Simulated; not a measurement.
# Bands by layer and vacuum level of the (110) face of fcc Rh (12-atom slab)

Wanted: the bands by layer, the work function or ionisation potential, and valence spectra of the (110) face of fcc Rh (12-atom slab).

Program: an electronic-structure code. Level of theory: DFT, PBEsol, plane-wave PAW, default files, scalar-relativistic. Results are calculated unless marked as measured.

## Step 1: Set-up

The cell holds 12 atoms: 12 Rh. Cell: a = 3.796 Å, b = 2.684 Å, c = 27.762 Å, α = 90.0°, β = 90.0°, γ = 90.0°. It derives from Rh. How the cell was made: stoichiometric; both faces alike. Regions: L1, 1 atom (1 Rh); L2, 1 atom (1 Rh); L3, 1 atom (1 Rh); mid, 2 atoms (2 Rh); rest, 7 atoms (7 Rh). Vacuum lies along c.

## Step 2: Relaxing the atoms

Levels and vacuum steps follow bond lengths, so the atoms are relaxed first. 4 atoms are held to stand for the bulk.

File input.yaml:

```yaml
crystal:
  lattice:
    - [3.7957, 0.0, 0.0]
    - [0.0, 2.6839652093, 0.0]
    - [0.0, 0.0, 27.7618086514]
  atoms:
    - { symbol: Rh, position: [1.0, 0.0, 0.765865399] }
    - { symbol: Rh, position: [0.5, 0.5, 0.717526235] }
    - { symbol: Rh, position: [1.0, 0.0, 0.669187072] }
    - { symbol: Rh, position: [0.5, 0.5, 0.620847908] }
    - { symbol: Rh, position: [1.0, 0.0, 0.572508745] }
    - { symbol: Rh, position: [0.5, 0.5, 0.524169582] }
    - { symbol: Rh, position: [1.0, 0.0, 0.475830418] }
    - { symbol: Rh, position: [0.5, 0.5, 0.427491255] }
    - { symbol: Rh, position: [1.0, 0.0, 0.379152092] }
    - { symbol: Rh, position: [0.5, 0.5, 0.330812928] }
    - { symbol: Rh, position: [1.0, 0.0, 0.282473765] }
    - { symbol: Rh, position: [0.5, 0.5, 0.234134601] }
kpoints:
  mp_grid: { grid: [8, 12, 1] }
scf:
  occupations: { method: fermi_dirac, width: 0.05 }
  n_extra_bands: 11
hamiltonian:
  xc: pbesol
  pseudopotentials: { kind: paw }
output:
  forces: true
  write_potential: true
  volumetric_format: []
relax:
  f_tol: 0.03
  max_steps: 45
  constraints: [{ sites: [4, 5, 6, 7] }]
```

The run is started by

```bash
$ dft run input.yaml --threads 4 --pin off --max-ram 12288MiB --backend cpu --events-out ev --progress --plain --runs-dir out
```

Numbers of over 12 decimals in the logs are rounded to 6 here.

What it wrote:

```text
scf.n_extra_bands = 11 over 102 filled bands (N_el = 204.0): the run solves 113 bands
Engine: dft, aarch64-unknown-linux-gnu
Pseudopotentials: kind: paw
Pseudopotential: Rh, paw, valence charge 17, recommended cutoff 420 eV (normal), Rh.paw
Functional definition: PBEsol
  exchange = pbesol_x
  correlation = pbesol_c
Crystal: 12 atoms, lattice volume = 282.824 Å³
Basis set: ecut = 420 eV, 5557 PW (Γ), exchange–correlation on 54×36×384 points (8 copies of the dense FFT grid, shifted against one another)
Bands: 113, of which v1, the nominal top of the filled ones, is band 102 counted from 1 (101 counted from 0)
Symmetry: 8 space group operations
Space group: Pmmn (ITA 59), of the structure as read, at distance tolerance 6.6e-5 Å
k-points: 35 of 96
Non-local potential: Rh, projectors of the file, l = 0: 3, l = 1: 2, l = 2: 2, l = 3: 1
PAW form: soft (Blöchl's): semilocal exchange-correlation on the pseudo side does not see the compensation charge
PAW frozen core: Rh, regenerated for the run's functional, and the local potential with it (the file was generated under x = pbe(κ = 0.804, μ = 0.219515), c = pbe(β = 0.066725))
PAW one-centre angular grid: Rh, 590 points (default); XC on 64 Gauss nodes
Initial density: superposition of atomic densities (neutral atoms: chi_scale 0, normalization atom), corrected by the library's trained network
Initial wavefunctions: pseudopotential atomic-orbital guess
Functional: x = pbesol(κ = 0.804, μ = 0.123457), c = pbesol(β = 0.046)
SCF iter   1: F=—  HF=-76061.210300 eV  |F-HF|=—  |Δ(HF+E_count)|=         —  Δρ=1.19e-2  dr2=3.30e0  ethr=1.77e-3  ⟨swp⟩=7.5  Hψ=17176  notcnv=0
preconditioner: auto → LDOS  [metal: Δε(μ)=0.005 eV  Ē_g=3.775 eV  σ=0.050 eV  W_gap=0.02  n_scr=74 (ndim 8)  ℏωp=22.9 eV  f_vac=0.377  D(μ)=19.10/eV (n_scr^D=216)  β→1.0]
SCF iter   2: F=—  HF=-76061.190618 eV  |F-HF|=—  |Δ(HF+E_count)|=   1.97e-2  Δρ=8.79e-3  dr2=2.15e-1  ethr=1.62e-3  ⟨swp⟩=2.0  Hψ=4973  notcnv=0  defer=5
SCF iter   3: F=—  HF=-76061.136809 eV  |F-HF|=—  |Δ(HF+E_count)|=   5.38e-2  Δρ=9.28e-4  dr2=2.95e-3  ethr=1.05e-4  ⟨swp⟩=3.3  Hψ=9326  notcnv=0  defer=5
SCF iter   4: F=—  HF=-76061.136846 eV  |F-HF|=—  |Δ(HF+E_count)|=   3.73e-5  Δρ=2.91e-4  dr2=1.69e-3  ethr=1.44e-6  ⟨swp⟩=2.3  Hψ=6487  notcnv=0  defer=5
SCF iter   5: F=—  HF=-76061.136842 eV  |F-HF|=—  |Δ(HF+E_count)|=   4.07e-6  Δρ=1.47e-4  dr2=1.71e-4  ethr=8.30e-7  ⟨swp⟩=1.9  Hψ=4306  notcnv=0  defer=5
SCF iter   6: F=-76061.136854 eV  HF=-76061.136857 eV  |F-HF|=3.21e-6  |Δ(HF+E_count)|=   1.49e-5  Δρ=3.61e-5  dr2=8.34e-6  ethr=1.10e-8  ⟨swp⟩=11.5  Hψ=40204  notcnv=0
SCF 1 converged in 6 iterations: F = -76061.136854 eV  dr2 = 8.34e-6
  greatest PAW one-centre occupation: 1.000 electrons in one spin orbital (limit 2), on the Rh atom at site 7 (counted from 0), in its partial waves of l = 0
relax step   1: F+E_penalty+E_count = -76061.13685366 eV  Δ(F+E_penalty+E_count) = +0.000e0 eV  max|allowed force component| = 1.239e0 eV/Å  Δτ_max = 0.0000 Å  (6 SCF iters, dr2 threshold 2.25e-5 eV, accepted)
Initial density: handed on by an earlier stage of this run
Initial wavefunctions: those handed on with the density
SCF iter   1: F=—  HF=-76061.529955 eV  |F-HF|=—  |Δ(HF+E_count)|=         —  Δρ=2.83e-2  dr2=1.32e1  ethr=3.10e-3  ⟨swp⟩=5.5  Hψ=9521  notcnv=0  defer=1
preconditioner: auto → LDOS  [metal: Δε(μ)=0.012 eV  Ē_g=3.888 eV  σ=0.050 eV  W_gap=0.06  n_scr=74 (ndim 8)  ℏωp=22.9 eV  f_vac=0.389  D(μ)=19.37/eV (n_scr^D=228)  β→1.0]
SCF iter   2: F=—  HF=-76061.322342 eV  |F-HF|=—  |Δ(HF+E_count)|=   2.08e-1  Δρ=1.21e-2  dr2=2.75e-1  ethr=3.10e-3  ⟨swp⟩=2.0  Hψ=4987  notcnv=0  defer=3
SCF iter   3: F=—  HF=-76061.328722 eV  |F-HF|=—  |Δ(HF+E_count)|=   6.38e-3  Δρ=8.58e-3  dr2=2.46e-1  ethr=1.35e-4  ⟨swp⟩=3.1  Hψ=8928  notcnv=0  defer=4
SCF iter   4: F=—  HF=-76061.299535 eV  |F-HF|=—  |Δ(HF+E_count)|=   2.92e-2  Δρ=1.96e-3  dr2=1.94e-2  ethr=1.21e-4  ⟨swp⟩=2.0  Hψ=6159  notcnv=0  defer=3
SCF iter   5: F=—  HF=-76061.303033 eV  |F-HF|=—  |Δ(HF+E_count)|=   3.50e-3  Δρ=8.96e-4  dr2=3.87e-3  ethr=9.50e-6  ⟨swp⟩=2.1  Hψ=5841  notcnv=0  defer=3
SCF iter   6: F=—  HF=-76061.302985 eV  |F-HF|=—  |Δ(HF+E_count)|=   4.80e-5  Δρ=3.43e-4  dr2=6.85e-4  ethr=1.90e-6  ⟨swp⟩=2.1  Hψ=5840  notcnv=0  defer=3
SCF iter   7: F=-76061.302960 eV  HF=-76061.302939 eV  |F-HF|=2.10e-5  |Δ(HF+E_count)|=   4.60e-5  Δρ=8.26e-5  dr2=2.35e-5  ethr=4.70e-8  ⟨swp⟩=12.3  Hψ=42318  notcnv=0
SCF 2 converged in 7 iterations: F = -76061.302960 eV  dr2 = 2.35e-5
  Residual-converged pass: ⟨swp⟩=1.0  Hψ=4096  notcnv=0  max |occ|·‖R‖ = 7.1e-9 eV (tolerance 1.0e-8 eV)  dr2=2.35e-5  dr2_onsite=9.12e-7  max |Δocc| = 1.2e-10
  greatest PAW one-centre occupation: 1.000 electrons in one spin orbital (limit 2), on the Rh atom at site 9 (counted from 0), in its partial waves of l = 0
relax step   2: F+E_penalty+E_count = -76061.30295980 eV  Δ(F+E_penalty+E_count) = -1.661e-1 eV  max|allowed force component| = 5.938e-1 eV/Å  Δτ_max = 0.1987 Å  (7 SCF iters, dr2 threshold 9.59e-5 eV, accepted)
SCF iter   1: F=—  HF=-76061.339349 eV  |F-HF|=—  |Δ(HF+E_count)|=         —  Δρ=4.57e-3  dr2=1.68e-1  ethr=2.71e-3  ⟨swp⟩=2.1  Hψ=5299  notcnv=0  defer=4
preconditioner: auto → LDOS  [metal: Δε(μ)=0.004 eV  Ē_g=3.853 eV  σ=0.050 eV  W_gap=0.02  n_scr=74 (ndim 8)  ℏωp=22.9 eV  f_vac=0.387  D(μ)=18.96/eV (n_scr^D=216)  β→1.0]
SCF iter   2: F=—  HF=-76061.336071 eV  |F-HF|=—  |Δ(HF+E_count)|=   3.28e-3  Δρ=1.54e-3  dr2=9.92e-3  ethr=8.21e-5  ⟨swp⟩=1.7  Hψ=5163  notcnv=0  defer=4
SCF iter   3: F=—  HF=-76061.336482 eV  |F-HF|=—  |Δ(HF+E_count)|=   4.11e-4  Δρ=9.91e-4  dr2=2.38e-3  ethr=4.86e-6  ⟨swp⟩=2.9  Hψ=8442  notcnv=0  defer=4
SCF iter   4: F=—  HF=-76061.336072 eV  |F-HF|=—  |Δ(HF+E_count)|=   4.10e-4  Δρ=2.96e-4  dr2=5.26e-4  ethr=1.17e-6  ⟨swp⟩=2.1  Hψ=5947  notcnv=0  defer=4
SCF iter   5: F=—  HF=-76061.336108 eV  |F-HF|=—  |Δ(HF+E_count)|=   3.69e-5  Δρ=1.49e-4  dr2=1.28e-4  ethr=2.58e-7  ⟨swp⟩=2.1  Hψ=5873  notcnv=0  defer=4
SCF iter   6: F=-76061.336107 eV  HF=-76061.336108 eV  |F-HF|=1.37e-6  |Δ(HF+E_count)|=   3.58e-7  Δρ=3.39e-5  dr2=3.97e-6  ethr=1.08e-8  ⟨swp⟩=11.3  Hψ=40189  notcnv=0
SCF 3 converged in 6 iterations: F = -76061.336107 eV  dr2 = 3.97e-6
relax step   3: F+E_penalty+E_count = -76061.33610677 eV  Δ(F+E_penalty+E_count) = -3.315e-2 eV  max|allowed force component| = 4.083e-2 eV/Å  Δτ_max = 0.0308 Å  (6 SCF iters, dr2 threshold 2.20e-5 eV, accepted)
SCF iter   1: F=—  HF=-76061.336751 eV  |F-HF|=—  |Δ(HF+E_count)|=         —  Δρ=9.11e-4  dr2=9.57e-3  ethr=3.91e-5  ⟨swp⟩=2.1  Hψ=6561  notcnv=0  defer=4
preconditioner: auto → LDOS  [metal: Δε(μ)=0.002 eV  Ē_g=3.849 eV  σ=0.050 eV  W_gap=0.01  n_scr=74 (ndim 8)  ℏωp=22.9 eV  f_vac=0.387  D(μ)=18.98/eV (n_scr^D=216)  β→1.0]
SCF iter   2: F=—  HF=-76061.336542 eV  |F-HF|=—  |Δ(HF+E_count)|=   2.09e-4  Δρ=3.96e-4  dr2=7.58e-4  ethr=4.69e-6  ⟨swp⟩=1.2  Hψ=4769  notcnv=0  defer=4
SCF iter   3: F=—  HF=-76061.336545 eV  |F-HF|=—  |Δ(HF+E_count)|=   2.95e-6  Δρ=2.69e-4  dr2=2.36e-4  ethr=3.72e-7  ⟨swp⟩=3.2  Hψ=7881  notcnv=0  defer=4
SCF iter   4: F=—  HF=-76061.336493 eV  |F-HF|=—  |Δ(HF+E_count)|=   5.18e-5  Δρ=5.58e-5  dr2=2.55e-5  ethr=1.16e-7  ⟨swp⟩=2.2  Hψ=6493  notcnv=0  defer=4
SCF iter   5: F=—  HF=-76061.336455 eV  |F-HF|=—  |Δ(HF+E_count)|=   3.82e-5  Δρ=3.08e-5  dr2=5.19e-6  ethr=1.25e-8  ⟨swp⟩=2.1  Hψ=5907  notcnv=0  defer=4
SCF iter   6: F=—  HF=-76061.336457 eV  |F-HF|=—  |Δ(HF+E_count)|=   1.42e-6  Δρ=1.04e-5  dr2=5.48e-7  ethr=2.55e-9  ⟨swp⟩=1.7  Hψ=4590  notcnv=0  defer=4
SCF iter   7: F=-76061.336457 eV  HF=-76061.336457 eV  |F-HF|=9.25e-8  |Δ(HF+E_count)|=   8.96e-9  Δρ=2.38e-6  dr2=2.25e-8  ethr=4.90e-11  ⟨swp⟩=11.0  Hψ=32522  notcnv=0
SCF 4 converged in 7 iterations: F = -76061.336457 eV  dr2 = 2.25e-8
relax step   4: F+E_penalty+E_count = -76061.33645679 eV  Δ(F+E_penalty+E_count) = -3.500e-4 eV  max|allowed force component| = 1.505e-2 eV/Å  Δτ_max = 0.0063 Å  (7 SCF iters, accepted)
NSCF: frozen V_eff on 35 k-points
the search or the solves at the SCF's close seem to have found levels that the self-consistency loop had missed (the run counts 1). By its estimate they hold 2.60e-8 electrons. The energies and the density leave them out; if the run goes on with those levels, later outputs use occupations computed again with them
WARN: The output density's exchange-correlation potential varies sharply where the density is thin. Do not read a vacuum level from v_tot or v_xc, or from such a field of the output density. On a cell that repeats whose density bears no net charge and no dipole along the vacuum's axis use v_es (v_loc + v_h of the components); under efield.dipole_correction with no amplitude use v_es + v_field, which holds any externa [...]
SCF converged after 7 iterations
Free energy (F): -76061.336457 eV
Harris-Foulkes:  -76061.336457 eV  (|F-HF|=9.25e-8)
Internal energy: -76061.182462 eV  (E = F + TS)
E sigma→0 (E₀):  -76061.259459 eV
Entropy (-TS):   -0.153995 eV (-12.833 meV/atom)
Fermi energy:    11.052574 eV
--- Per-component energies (eV) ---
  E_band       = -3318.726747
  E_kinetic    = 6877.876167
  E_local      = -331084.360412  (includes V_loc(G=0)·N_el)
  E_nonlocal   = 4282.454549
  E_hartree    = 161599.450420
  E_xc         = -2643.407180
  E_vxc        = -3330.250411  (∫ρ·V_xc dr)
  E_paw        = -42288.244153  (= ΣΔE_a)
  E_vpaw       = -3263.279316  (= ΣTr[D̂ρ^β])
  E_aug_tail   = 0.009708  (compensation charges beyond the density's cutoff)
  E_ewald      = 127191.724043
  E_core_change = 3.314397  (= ΣΔE_core)
  E_smearing   = -0.153995  (= −TS)
  E_closure    = -0.000000  (closes the sum)
  Σ components = -76061.336457   (vs F -76061.336457, Δ=0.00e0)
--- Forces (eV/Å), atoms counted from 1 ---
  atom   1  Rh    -0.00000000    -0.00000000    -0.00494860
  atom   2  Rh     0.00000000    -0.00000000     0.01078548
  atom   3  Rh    -0.00000000    -0.00000000    -0.01505221
  atom   4  Rh    -0.00000000     0.00000000     0.00598469
  atom   5  Rh    -0.00000000    -0.00000000    -0.07866446
  atom   6  Rh     0.00000000    -0.00000000     0.09121482
  atom   7  Rh    -0.00000000    -0.00000000    -0.09121482
  atom   8  Rh     0.00000000     0.00000000     0.07866446
  atom   9  Rh     0.00000000    -0.00000000    -0.00598469
  atom  10  Rh    -0.00000000     0.00000000     0.01505221
  atom  11  Rh    -0.00000000     0.00000000    -0.01078548
  atom  12  Rh     0.00000000     0.00000000     0.00494860
  max |Σ_I F_I| component: 1.73e-18 eV/Å
--- Band table (eV; the first three rows and the last of 35) ---
  k-point 0: bands = [... 98 lower, 10.1131, 10.3232, 10.3584, 10.4735, 10.7022, 10.8278, 10.9016, 11.1718, ... 7 higher]
  k-point 1: bands = [... 98 lower, 10.2358, 10.3031, 10.3444, 10.5351, 10.5771, 10.7180, 11.1108, 11.1547, ... 7 higher]
  k-point 2: bands = [... 98 lower, 10.3739, 10.3944, 10.4250, 10.5681, 10.6088, 10.7389, 10.9269, 10.9623, ... 7 higher]
  k-point 34: bands = [... 98 lower, 11.5162, 11.5162, 11.5975, 11.5975, 11.6406, 11.6406, 11.7010, 11.7010, ... 7 higher]
--- Relaxed structure (4 steps of the walk, 4 accepted, 0 SCFs on fresh bases) ---
  F+E_penalty+E_count = -76061.33645679 eV   max|allowed force component| = 1.505e-2 eV/Å
  atoms:
    - { symbol: Rh, position: [1.0, 0, 0.760023] }
    - { symbol: Rh, position: [0.5, 0.500000, 0.717082] }
    - { symbol: Rh, position: [1.0, 0, 0.667985] }
    - { symbol: Rh, position: [0.5, 0.500000, 0.619611] }
    - { symbol: Rh, position: [1.0, 0.0, 0.572508745] }
    - { symbol: Rh, position: [0.5, 0.500000, 0.524169582] }
    - { symbol: Rh, position: [1.0, 0.0, 0.475830418] }
    - { symbol: Rh, position: [0.5, 0.500000, 0.427491255] }
    - { symbol: Rh, position: [1.0, 0, 0.380389] }
    - { symbol: Rh, position: [0.5, 0.500000, 0.332015] }
    - { symbol: Rh, position: [1.0, 0, 0.282918] }
    - { symbol: Rh, position: [0.5, 0.500000, 0.239977] }
```

Run time: 58 s. Hardware: 4 threads of Arm Neoverse V2, shared host; peak memory 1.4 GiB; 3.8 min of CPU time.

Step by step:

```
step  energy less that of the first step (eV)  largest force component (eV/Å)
   1                                   0.0000                          1.2387
   2                                  -0.1661                          0.5938
   3                                  -0.1993                          0.0408
   4                                  -0.1996                          0.0151
```

Forces are held to the 8 operations that the run works with; a distortion that breaks them can't arise in this run.

The atoms that moved most (Å):

```
atom     dx     dy      dz  length
Rh12  0.000  0.000   0.162   0.162
 Rh1  0.000  0.000  -0.162   0.162
 Rh9  0.000  0.000   0.034   0.034
 Rh4  0.000  0.000  -0.034   0.034
 Rh3  0.000  0.000  -0.033   0.033
Rh10  0.000  0.000   0.033   0.033
Rh11  0.000  0.000   0.012   0.012
 Rh2  0.000  0.000  -0.012   0.012
```

Numbers from this step:

| Item | Value |
| --- | --- |
| free energy | -76061.3365 eV |
| energy at zero smearing | -76061.2595 eV |
| smearing term TS | 0.1540 eV |
| Fermi energy | 11.05 eV |
| symmetry operations | 8 |
| work function, upper face | 4.655 eV |
| work function, lower face | 4.655 eV |

The relaxation ends 17 meV an atom lower, with a largest force component of 0.015 eV/Å on the free atoms.

(Part 1 of 3 ends here.)

[Logs are printed without paths, hosts, clocks, repeated set-up lines and the standing remarks that a program may print on its own settings, such as how far it seeks lower states.]

[Hosts, paths, dates, database ids (printed as entryN), source tags and the programs' standing remarks are cut or masked in the printed files.]

[Maps of the electrostatic potential energy from the program leave out the sawtooth potential of an applied field or a dipole correction, so their vacuum need not be flat; work functions include it.]
